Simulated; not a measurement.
# Angle-resolved view of the (100) face of wurtzite AlN (28-atom slab), part 2 of 3

Aim: the bands that angle-resolved photoemission would see on the (100) face of wurtzite AlN (28-atom slab), and the vacuum level.

DFT, PBEsol, plane-wave PAW, scalar-relativistic; PAW set soft_1.

So far: Set-up; Relaxing the atoms.

## Step 2: Relaxing the atoms (continued)

Relaxation path:

```tsv
step	energy less that of the first step (eV)	largest force component (eV/Å)
1	0.0000	1.9220
2	-0.6806	1.0766
3	-0.9308	0.8213
4	-0.9678	0.0757
5	-0.9690	0.0630
6	-0.9695	0.0027
```

Forces are held to the 4 operations that the run works with; a distortion that breaks them can't arise in this run.

The atoms that moved most (Å):

```tsv
atom	dx	dy	dz	length
Al27	0.000	-0.121	0.255	0.283
Al1	0.000	-0.121	-0.255	0.283
Al3	0.000	0.039	0.081	0.090
Al25	0.000	0.039	-0.081	0.090
N28	0.000	0.017	0.039	0.042
N2	0.000	0.017	-0.039	0.042
Al23	0.000	-0.005	0.035	0.036
Al5	0.000	-0.005	-0.035	0.036
```

The relaxed structure:

```xyz
28
Lattice="3.1130 0.0000 0.0000 0.0000 4.9810 0.0000 0.0000 0.0000 30.0743" Properties=species:S:1:pos:R:3
Al    1.5565    2.3695   23.3188
N     1.5565    0.6147   23.5355
Al    3.1130    0.0392   22.7570
N     3.1130    3.1167   22.6828
Al    3.1130    2.4855   20.8430
N     3.1130    0.5945   20.8779
Al    1.5565    0.0190   19.9937
N     1.5565    3.0905   19.9820
Al    1.5565    2.4905   18.1824
N     1.5565    0.5977   18.1824
Al    3.1130    0.0000   17.2837
N     3.1130    3.0882   17.2837
Al    3.1130    2.4905   15.4865
N     3.1130    0.5977   15.4865
Al    1.5565    0.0000   14.5878
N     1.5565    3.0882   14.5878
Al    1.5565    2.4905   12.7905
N     1.5565    0.5977   12.7905
Al    3.1130    0.0000   11.8919
N     3.1130    3.0882   11.8919
Al    3.1130    2.5095   10.0806
N     3.1130    0.6000   10.0923
Al    1.5565   -0.0050    9.2313
N     1.5565    3.0850    9.1964
Al    1.5565    2.5297    7.3172
N     1.5565    0.6262    7.3914
Al    3.1130   -0.1210    6.7554
N     3.1130    3.1052    6.5388
```

A gap read on the k-mesh alone can miss the band edges.

Numbers from this step:

```
free energy                                                         : -12678.9808 eV
Fermi energy                                                        : 3.905 eV
symmetry operations                                                 : 4
gap on the k-mesh                                                   : 2.803 eV
ionisation potential, upper face                                    : 5.717 eV
upper vacuum level less the lowest empty level (Kohn–Sham affinity) : 2.914 eV
ionisation potential, lower face                                    : 5.717 eV
```

The relaxation ends 35 meV an atom lower, with a largest force component of 0.0027 eV/Å on the free atoms.

## Step 3: Layer-resolved bands, DOS and potential

This is the main run. States are solved along the surface zone's path and weighed by where they lie along the normal, since photoemission sees the top layers.

Input file input.yaml:

```yaml
crystal:
  lattice:
    - [3.113, 0.0, 0.0]
    - [0.0, 4.981, 0.0]
    - [0.0, 0.0, 30.0742681859]
  atoms:
    - { symbol: Al, position: [0.5, 0.4757054552, 0.7753754621] }
    - { symbol: "N", position: [0.5, 0.1234096515, 0.782577969] }
    - { symbol: Al, position: [1.0, 0.0078733086, 0.7566948269] }
    - { symbol: "N", position: [1.0, 0.6257111402, 0.7542269155] }
    - { symbol: Al, position: [1.0, 0.4989864661, 0.6930496974] }
    - { symbol: "N", position: [1.0, 0.1193589352, 0.6942118097] }
    - { symbol: Al, position: [0.5, 0.0038243578, 0.6648102194] }
    - { symbol: "N", position: [0.5, 0.620456221, 0.664420662] }
    - { symbol: Al, position: [0.5, 0.5, 0.604583091] }
    - { symbol: "N", position: [0.5, 0.12, 0.604583091] }
    - { symbol: Al, position: [1.0, 0.0, 0.574702208] }
    - { symbol: "N", position: [1.0, 0.62, 0.574702208] }
    - { symbol: Al, position: [1.0, 0.5, 0.514940442] }
    - { symbol: "N", position: [1.0, 0.12, 0.514940442] }
    - { symbol: Al, position: [0.5, 0.0, 0.485059558] }
    - { symbol: "N", position: [0.5, 0.62, 0.485059558] }
    - { symbol: Al, position: [0.5, 0.5, 0.425297792] }
    - { symbol: "N", position: [0.5, 0.12, 0.425297792] }
    - { symbol: Al, position: [1.0, 0.0, 0.395416909] }
    - { symbol: "N", position: [1.0, 0.62, 0.395416909] }
    - { symbol: Al, position: [1.0, 0.5038243578, 0.3351897806] }
    - { symbol: "N", position: [1.0, 0.120456221, 0.335579338] }
    - { symbol: Al, position: [0.5, -0.0010135339, 0.3069503026] }
    - { symbol: "N", position: [0.5, 0.6193589352, 0.3057881903] }
    - { symbol: Al, position: [0.5, 0.5078733086, 0.2433051731] }
    - { symbol: "N", position: [0.5, 0.1257111402, 0.2457730845] }
    - { symbol: Al, position: [1.0, -0.0242945448, 0.2246245379] }
    - { symbol: "N", position: [1.0, 0.6234096515, 0.217422031] }
kpoints:
  mp_grid: { grid: [8, 6, 1] }
scf:
  occupations: { method: fermi_dirac, width: 0.02 }
  n_extra_bands: 20
hamiltonian:
  xc: pbesol
  pseudopotentials: { kind: paw, paw: { folder: soft_1 }, xc_functional: pbe }
output:
  forces: true
  write_potential: true
  volumetric_format: []
  dos:
    projected:
      site_lists:
        layer_1: [0, 1]
        layer_2: [2, 3]
        layer_3: [4, 5]
        middle: [12, 13, 14, 15]
        other_layers: [6, 7, 8, 9, 10, 11, 16, 17, 18, 19, 20, 21, 22, 23, 24, 25, 26, 27]
    de: 0.05
    e_range: [-30, 12]
    method: { smearing: { sigma: 0.12, scheme: gaussian } }
  eigenstates:
    kpoints:
      - [0.5, 0.0, 0.0]
      - [0.45833333, 0.0, 0.0]
      - [0.41666667, 0.0, 0.0]
      - [0.375, 0.0, 0.0]
      - [0.33333333, 0.0, 0.0]
      - [0.29166667, 0.0, 0.0]
      # [... 28 more points ...]
      - [0.5, 0.16666667, 0.0]
      - [0.5, 0.08333333, 0.0]
    e_range: [-8.0, 6.0]
    unfold:
      supercell_matrix: [[1, 0, 0], [0, 1, 0], [0, 0, 1]]
      layers:
        axis: 3
        edges: [0.084418, 0.27578, 0.441639, 0.558361, 0.724217, 0.915579]
```

Command:

```bash
dft run input.yaml --threads 4 --pin off --max-ram 11264MiB --backend cpu --events-out ev --progress --plain --runs-dir out
```

Numbers of over 12 decimals in the logs are rounded to 6 here.

The program printed:

```text
[...]
Crystal: 28 atoms, lattice volume = 466.327 Å³
Basis set: ecut = 420 eV, 9111 PW (Γ), exchange–correlation on 48×72×432 points (8 copies of the dense FFT grid, shifted against one another)
Bands: 76, of which v1, the nominal top of the filled ones, is band 56 counted from 1 (55 counted from 0)
Symmetry: 4 space group operations
[...]
k-points: 20 of 48 (time reversal used)
[...]
SCF iter   1: F=—  HF=-12713.684653 eV  |F-HF|=—  |Δ(HF+E_count)|=         —  Δρ=1.37e-1  dr2=1.10e2  ethr=3.10e-3  ⟨swp⟩=9.1  Hψ=8176  notcnv=0  defer=69
[...]
SCF iter  11: F=-12678.980840 eV  HF=-12678.980840 eV  |F-HF|=2.34e-9  |Δ(HF+E_count)|=   1.12e-8  Δρ=2.13e-6  dr2=2.66e-8  ethr=8.93e-11  ⟨swp⟩=33.2  Hψ=18818  notcnv=0
SCF 1 converged in 11 iterations: F = -12678.980840 eV  dr2 = 2.66e-8
[...]
NSCF: frozen V_eff on 36 k-points
[...]
SCF converged after 11 iterations
Free energy (F): -12678.980840 eV
[...]
Internal energy: -12678.980840 eV  (E = F + TS)
E sigma→0 (E₀):  -12678.980840 eV
Fermi energy:    3.908004 eV
[...]
--- Forces (eV/Å), atoms counted from 1 ---
  atom   1  Al     0.00000000    -0.00067068     0.00015904
  atom   2  N      0.00000000     0.00101975    -0.00230410
  atom   3  Al    -0.00000000    -0.00061327    -0.00025304
  atom   4  N      0.00000000    -0.00031350    -0.00035693
  atom   5  Al     0.00000000     0.00066632     0.00182194
  atom   6  N      0.00000000     0.00115499     0.00077933
  atom   7  Al     0.00000000    -0.00066516     0.00194918
  atom   8  N      0.00000000    -0.00246688    -0.00264158
  atom   9  Al     0.00000000     0.09210918    -0.11120997
  atom  10  N      0.00000000    -0.11970397    -0.00949408
  atom  11  Al    -0.00000000     0.16565826     0.05605816
  atom  12  N      0.00000000    -0.12595432     0.05239203
  atom  13  Al     0.00000000     0.12240910    -0.01046655
  atom  14  N      0.00000000    -0.13263176    -0.02236968
  atom  15  Al     0.00000000     0.12240910     0.01046655
  atom  16  N      0.00000000    -0.13263176     0.02236968
  atom  17  Al    -0.00000000     0.16565826    -0.05605816
  atom  18  N      0.00000000    -0.12595432    -0.05239203
  atom  19  Al     0.00000000     0.09210918     0.11120997
  atom  20  N      0.00000000    -0.11970397     0.00949408
  atom  21  Al     0.00000000    -0.00066516    -0.00194918
  atom  22  N      0.00000000    -0.00246688     0.00264158
  atom  23  Al     0.00000000     0.00066632    -0.00182194
  atom  24  N      0.00000000     0.00115499    -0.00077933
  atom  25  Al    -0.00000000    -0.00061327     0.00025304
  atom  26  N      0.00000000    -0.00031350     0.00035693
  atom  27  Al     0.00000000    -0.00067068    -0.00015904
  atom  28  N      0.00000000     0.00101975     0.00230410
  max |Σ_I F_I| component: 3.88e-6 eV/Å
--- Band table (eV; the first three rows and the last of 20) ---
  k-point 0: bands = [... 52 lower, 2.1765, 2.1779, 2.3514, 2.3596, 5.2819, 5.3330, 6.7246, 7.4662, ... 16 higher]
  k-point 1: bands = [... 52 lower, 2.1342, 2.1367, 2.2975, 2.3134, 5.5414, 5.5622, 7.0803, 7.3765, ... 16 higher]
  k-point 2: bands = [... 52 lower, 2.0440, 2.0477, 2.2869, 2.3003, 5.8414, 5.8453, 7.0603, 7.3021, ... 16 higher]
  k-point 19: bands = [... 52 lower, 1.3513, 1.3513, 2.4757, 2.4757, 6.4179, 6.4179, 7.4609, 7.4609, ... 16 higher]
```

It took 90 s on 4 threads of Arm Neoverse V2, shared host; peak memory 1.8 GiB; 6 min of CPU time.

The column dr2 measures how far the density is from self-consistency, as an energy; F and HF (Harris–Foulkes) agree once it is small.

Numbers from this step:

```
Fermi energy                                                        : 3.908 eV
zero of energy                                                      : valence-band maximum
share of occupied states in no projected shell                      : 0.0077 of the occupied states in the window
ionisation potential, upper face                                    : 5.718 eV
upper vacuum level less the lowest empty level (Kohn–Sham affinity) : 2.915 eV
ionisation potential, lower face                                    : 5.718 eV
```

A(k,E), total over k along the path and E. Zero: valence-band maximum.

Ten even steps from '0' (0.2 eV⁻¹) to '9' (16.9 eV⁻¹), each cell a mean:
```
2221233222222222222233432212111122222
2223221123322222344444455433333332222
4432112222344433332223222344444433344
1111111111111222222210000011233222211
1111100000000000000000000000000000011
0000011100000000000011111100111111100
0000000001110111100000000000000000000
0000000000000000000000000000000000000
0000000000000000000000000000000000000
0000000000000000000000000000000000000
0000000000000000000000000000000000000
1111111111222221111111111111111111111
1111123344567765433321111111100100011
2234444446665677887788877665666654322
5543334565444445479976677888777755765
4555444433344334543354333334444465344
3322343333221123221112332212234335433
4444544443222231113333322221111112454
6666555432222211132233444321000000246
2233443222222122321222234543211124432
3333322222222223222222233466665654333
1100000111222221111110000001344433211
```
Columns: k along the path (Å⁻¹) from 0 to 3.28 (not evenly spaced); rows upwards: E (eV) from -6.27 to 7.01.

A(k,E), top over k along the path and E. Zero: valence-band maximum.

Ten even steps from '_' (0.03 eV⁻¹) to '@' (2.14 eV⁻¹), each cell a mean:
```
====--::--====--::::--======------------==++****==--::----::..::--++++====
::::--::::....::----==----======++++**++++==::::::::--====++****++==----::
==--::::........::----========----::::::::::::::::------==========----====
__........................::::::::........__________..::::::::......______
----------..____________________________________..::::::::............----
......::--==++==::____________..::------====++++==----::--------------::..
______________..--====--::--====--::::::::..______________________________
______________________..::..______________________________________________
__________________________________________________________________________
__________________________________________________________________________
__________________________________________________________________________
------================++**++++====------==============================----
::::::::::::--==++##%%@@%%@@%%%%##******++--::........................::::
::::--==++++++++****++======++==++**++++**%%@@@@##********######**==::::::
++++++====--==++==------------==--==##**++====++**############**++##%%**++
++++====----==--::--==++++++++**%%##++++++==--------------------++--::==++
----::--====------==--::::::::------::::::------::::::::::::------++++----
++++****++====++++--::::::::--......--====++==::::::::......__......--++++
##****++++****==--::::::::::......--------==++##++--....__________..--++##
::::::--====----::::::::::::::--==::::::::::::--**##++==--::::::====--::::
--------::..::::::::::::::::--::..................--++**++++++++====------
....______________............________________________..--========--::....
```
Columns: k along the path (Å⁻¹) from 0 to 3.28 (not evenly spaced); rows upwards: E (eV) from -6.27 to 7.01.

A(k,E), middle over k along the path and E. Zero: valence-band maximum.

Values in eV⁻¹, 12 rows by 16 columns, each cell a mean:
```
0.50 0.82 0.78 0.74 0.78 0.63 0.59 0.82 1.07 1.36 1.60 0.91 0.59 0.57 0.68 0.49
1.43 0.93 0.66 0.72 0.75 0.93 1.01 1.03 0.96 0.77 0.56 1.18 1.44 1.32 1.20 1.46
0.15 0.25 0.22 0.13 0.30 0.34 0.35 0.28 0.15 0.06 0.05 0.09 0.18 0.32 0.34 0.14
0.03 0.03 0.03 0.03 0.05 0.06 0.05 0.04 0.03 0.03 0.03 0.03 0.04 0.04 0.04 0.03
0.03 0.02 0.03 0.03 0.03 0.04 0.03 0.03 0.03 0.03 0.03 0.03 0.03 0.03 0.03 0.03
0.03 0.04 0.04 0.05 0.06 0.07 0.06 0.06 0.05 0.05 0.04 0.04 0.04 0.04 0.04 0.03
0.11 0.14 0.30 0.58 0.77 0.95 0.67 0.34 0.25 0.18 0.14 0.13 0.13 0.13 0.11 0.10
1.08 1.21 1.27 1.48 1.85 1.86 2.21 2.56 2.60 2.39 2.15 1.95 1.91 1.79 1.34 1.11
1.52 1.41 1.32 1.28 1.10 0.98 0.97 1.12 1.06 1.20 1.12 1.31 1.41 1.50 1.70 1.50
1.37 1.31 1.38 1.10 0.75 0.66 0.71 0.55 0.82 0.88 0.86 0.67 0.68 0.73 0.98 1.43
1.29 1.47 1.38 0.97 0.82 0.78 0.68 0.85 0.68 0.83 1.18 1.02 0.45 0.34 0.88 1.18
0.79 0.62 0.49 0.69 0.73 0.73 0.81 0.65 0.66 0.65 0.68 1.05 1.52 1.59 1.10 0.83
```
Columns: k along the path (Å⁻¹) from 0 to 3.28 (not evenly spaced); rows upwards: E (eV) from -6.27 to 7.01.

Peaks of A(k,E) at the labelled points: for each region the eleven nearest the zero at most, each over 6 % of that point's highest, and the highest may be left out; weight and spread sum the levels within three half widths or 0.3 eV, so near peaks share levels. Peaks of the spectral function, the first 40 of 131 rows:

```tsv
point	weight on	E (eV)	A (1/eV)	weight near the peak	rms spread of levels (eV)
X	total	-4.39	12.2	8	0.173
X	total	-3.85	14.57	8	0.113
X	total	-3.25	7.122	4	0.133
X	total	-3.01	7.09	6	0.27
X	total	-2.59	6.92	6	0.325
X	total	-1.91	13.88	10	0.14
X	total	-1.45	6.87	8	0.32
X	total	-1.09	5.799	4	0.177
X	total	-0.17	4.665	2	0
X	total	4.11	4.551	2	0
X	total	5.31	10.58	8	0.148
X	top	-5.31	0.776	0.783	0.171
X	top	-4.05	2.138	1.622	0.176
X	top	-3.87	2.138	1.43	0.12
X	top	-3.25	0.989	0.539	0.132
X	top	-3.01	0.896	0.658	0.238
X	top	-2.15	2.212	1.416	0.135
X	top	-1.45	0.741	0.741	0.325
X	top	-1.09	0.675	0.418	0.177
X	top	-0.17	1.971	0.906	0
X	top	4.11	1.807	0.836	0
X	top	5.53	1.487	0.742	0.077
X	middle	-5.73	1.376	1.139	0.216
X	middle	-5.29	1.351	0.635	0.119
X	middle	-4.41	2.585	1.213	0.084
X	middle	-3.81	2.581	1.229	0.072
X	middle	-3.27	1.442	0.604	0.107
X	middle	-2.61	1.784	0.917	0.206
X	middle	-1.87	2.729	1.892	0.199
X	middle	-1.47	0.97	1.572	0.337
X	middle	-1.09	1.131	0.643	0.167
X	middle	5.31	3.064	1.953	0.147
X	middle	6.23	0.776	0.282	0
Γ	total	-4.57	4.347	4	0.231
Γ	total	-4.31	4.937	3	0.154
Γ	total	-3.79	6.394	4	0.198
Γ	total	-3.17	3.494	2	0.22
Γ	total	-2.43	8.666	6	0.213
Γ	total	-1.77	9.605	7	0.208
Γ	total	-1.43	8.328	9	0.308
```

The DOS has structure finer than the step of the table below, so its rows give means over 1 eV, whole bins alone (the curve runs from -17.2 to 7.30 eV). Peaks (eV: height): total -12.9: 18.8, -5.4: 16.3, -1.2: 27.6, 5.7: 15.0; N 2p -5.3: 10.3, -1.2: 24.2, -0.1: 12.6; Al 3p -12.9: 4.93, 3.9: 4.64, 5.7: 6.97, 6.2: 6.39; N 2s -12.9: 13.2, -12.2: 6.07, 5.7: 2.46; Al 3s -13.5: 1.20, -5.4: 2.46, -3.6: 1.07, 5.6: 1.07.

DOS against E, zero at the valence-band maximum; means over each step; values in states/eV/cell:

```tsv
E (eV)	total	N 2p	Al 3p	N 2s	Al 3s
-16	0.0171	4.3e-5	0.00109	0.00826	0.00769
-15	3.07	0.0300	0.777	1.51	0.751
-14	8.43	0.0855	2.48	4.88	0.968
-13	12.9	0.0710	3.41	8.72	0.640
-12	3.59	0.0569	0.888	2.43	0.204
-11	0	0	0	0	0
-10	0	0	0	0	0
-9	0	0	0	0	0
-8	0	0	0	0	0
-7	0.00135	7.8e-4	3.5e-4	0	2.2e-4
-6	5.18	3.19	1.03	0.124	0.818
-5	14.3	9.20	2.38	0.645	2.04
-4	9.77	6.65	1.54	0.528	0.982
-3	12.7	9.46	2.10	0.324	0.736
-2	18.2	14.8	2.49	0.211	0.510
-1	19.1	16.8	1.65	0.0871	0.205
0	4.71	4.09	0.405	0.0802	0.0303
1	0	0	0	0	0
2	3.8e-5	0	9.0e-6	0	1.4e-5
3	1.13	0.189	0.492	0.140	0.256
4	2.94	0.364	1.85	0.197	0.408
5	6.47	0.823	3.29	0.943	0.434
6	12.8	1.77	5.89	1.93	0.788
```

Sums over each group's atoms; a table of it gives point samples, which can step over narrow peaks. The DOS of the group by E, zero at the valence-band maximum; 7 of 20 lines; values in states/eV:

```tsv
E (eV)	other layers: N 2p	middle: N 2p	other layers: Al 3p	other layers: N 2s	layer 2: N 2p	layer 3: N 2p	layer 1: N 2p
-16	0	0	0	0	0	0	0
-14	0.0568	0.0135	1.52	2.89	0.00598	0.00551	0.00534
-12	0.0315	1.1e-5	0.506	1.32	0.00645	0.00170	0.0225
-10	0	0	0	0	0	0	0
-8	0	0	0	0	0	0	0
-6	1.65	0.441	0.529	0.0473	0.211	0.121	0.0314
-4	3.44	0.776	0.787	0.316	0.651	0.326	0.154
-2	10.2	2.32	1.69	0.121	0.782	1.000	0.773
0	3.93	0.0294	0.441	0.0929	0.140	0.562	2.98
2	0	0	0	0	0	0	0
4	0.274	0.00149	1.47	0.159	0.0816	0.00582	0.111
6	1.04	0.257	3.53	1.17	0.0710	0.104	0.0905
```

This run's widths, added to any smearing of the DOS itself: Gaussian 0.6 eV, Lorentzian 0.1 eV plus 0.08 an eV of depth. The intensity by binding energy, zero at the valence-band maximum; values in % of the maximum within 13 eV:

```tsv
binding energy (eV)	21.2 eV	60 eV	100 eV	1486.7 eV	8047.8 eV
-1.0	2.02	2.37	2.40	0.794	0.747
-0.5	8.10	10.7	10.1	1.78	1.36
0.0	38.0	51.8	47.9	6.19	3.90
0.5	48.1	55.3	52.8	6.64	3.83
1.0	89.1	91.1	90.1	12.7	7.60
1.5	95.2	94.2	95.0	17.1	12.4
2.0	74.9	74.6	76.2	17.5	15.0
2.5	62.1	63.7	65.6	18.8	17.9
3.0	49.0	51.8	53.8	19.1	19.9
3.5	41.2	44.6	47.0	21.0	23.3
4.0	36.4	40.4	43.2	23.4	27.0
4.5	38.9	43.9	47.3	28.5	34.3
5.0	41.7	45.8	49.8	31.9	39.7
5.5	34.0	36.2	39.6	26.3	33.6
6.0	17.6	18.7	20.7	14.2	18.2
6.5	6.58	7.24	8.17	6.11	7.52
7.0	2.94	3.54	4.18	3.64	4.18
7.5	1.75	2.38	2.99	3.08	3.37
8.0	1.20	1.92	2.58	3.09	3.27
8.5	0.894	1.74	2.51	3.41	3.53
9.0	0.696	1.75	2.69	4.03	4.10
9.5	0.561	1.93	3.14	5.05	5.07
10.0	0.463	2.35	4.01	6.72	6.69
10.5	0.390	3.20	5.65	9.68	9.54
11.0	0.333	5.07	9.12	15.6	15.2
11.5	-	9.57	17.4	29.0	28.0
12.0	-	17.6	32.3	54.6	52.6
12.5	-	23.5	44.2	82.9	81.3
13.0	-	24.7	48.1	100	100
13.5	-	23.0	44.9	95.8	97.3
14.0	-	19.1	36.9	76.9	78.8
14.5	-	14.1	27.0	55.7	57.9
15.0	-	9.38	17.8	37.2	39.3
15.5	-	5.65	10.7	22.6	24.0
16.0	-	3.36	6.36	13.3	14.1
16.5	-	2.18	4.09	8.42	8.84
17.0	-	1.54	2.88	5.84	6.09
```

Maxima picked by a test of local sharpness, so broad peaks and shoulders can be missing; peaks within 0.45 eV of a curve's cut are left out. Valence peaks, by row:

```tsv
photon energy (eV)	binding energy (eV)	height (% of the maximum within 13 eV)	main shell	its share (%)
21.2	4.971	41.8	N 2p	98.32
21.2	1.271	100	N 2p	99.76
60	12.92	24.78	N 2s	89.69
60	4.871	46.21	N 2p	87.59
60	1.271	100	N 2p	97.13
60	0.171	57.04	N 2p	96.99
100	13.02	48.11	N 2s	91.23
100	4.921	50.04	N 2p	78.66
100	1.271	100	N 2p	94.75
100	0.171	52.94	N 2p	94.28
1487	13.12	101.4	N 2s	92.36
1487	4.971	31.88	Al 3s	53.78
8048	13.17	102	N 2s	89.39
8048	5.021	39.74	Al 3s	73.75
```

The planar mean, electrostatic potential oscillates, so the rows of the table below give means over windows of 2.65 Å about each position, cut where the curve ends. Its maxima inside the range that stand out by 2 % of the span (Å: eV): 8.4: 1.01, 11.0: 0.711, 13.6: 0.630, 16.4: 0.630, 19.1: 0.711, 21.7: 1.01. Its minima: 7.1: -7.14, 9.6: -7.02, 12.4: -6.96, 15.0: -7.00, 17.7: -6.96, 20.5: -7.02, 23.0: -7.14.

From the valence-band maximum. The planar mean, electrostatic potential by z; means over each step:

z (Å), planar mean, electrostatic potential (eV) and a bar from the least value:
```
     1.32       5.72 ##############################
     3.97       5.62 ##############################
     6.62      -2.76 ###
     9.27      -3.48 #
    11.92      -3.50 #
    14.57      -3.51 #
    17.22      -3.50 #
    19.87      -3.54 #
    22.52      -3.70 
    25.17       4.42 ##########################
    27.82       5.72 ##############################
```

(Part 2 of 3 ends here.)

[Logs are printed without paths, hosts, clocks, repeated set-up lines and the standing remarks that a program may print on its own settings, such as how far it seeks lower states.]

[Hosts, paths, dates, database ids (printed as entryN), source tags and the programs' standing remarks are cut or masked in the printed files.]

[Maps of the electrostatic potential energy from the program leave out the sawtooth potential of an applied field or a dipole correction, so their vacuum need not be flat; work functions include it.]
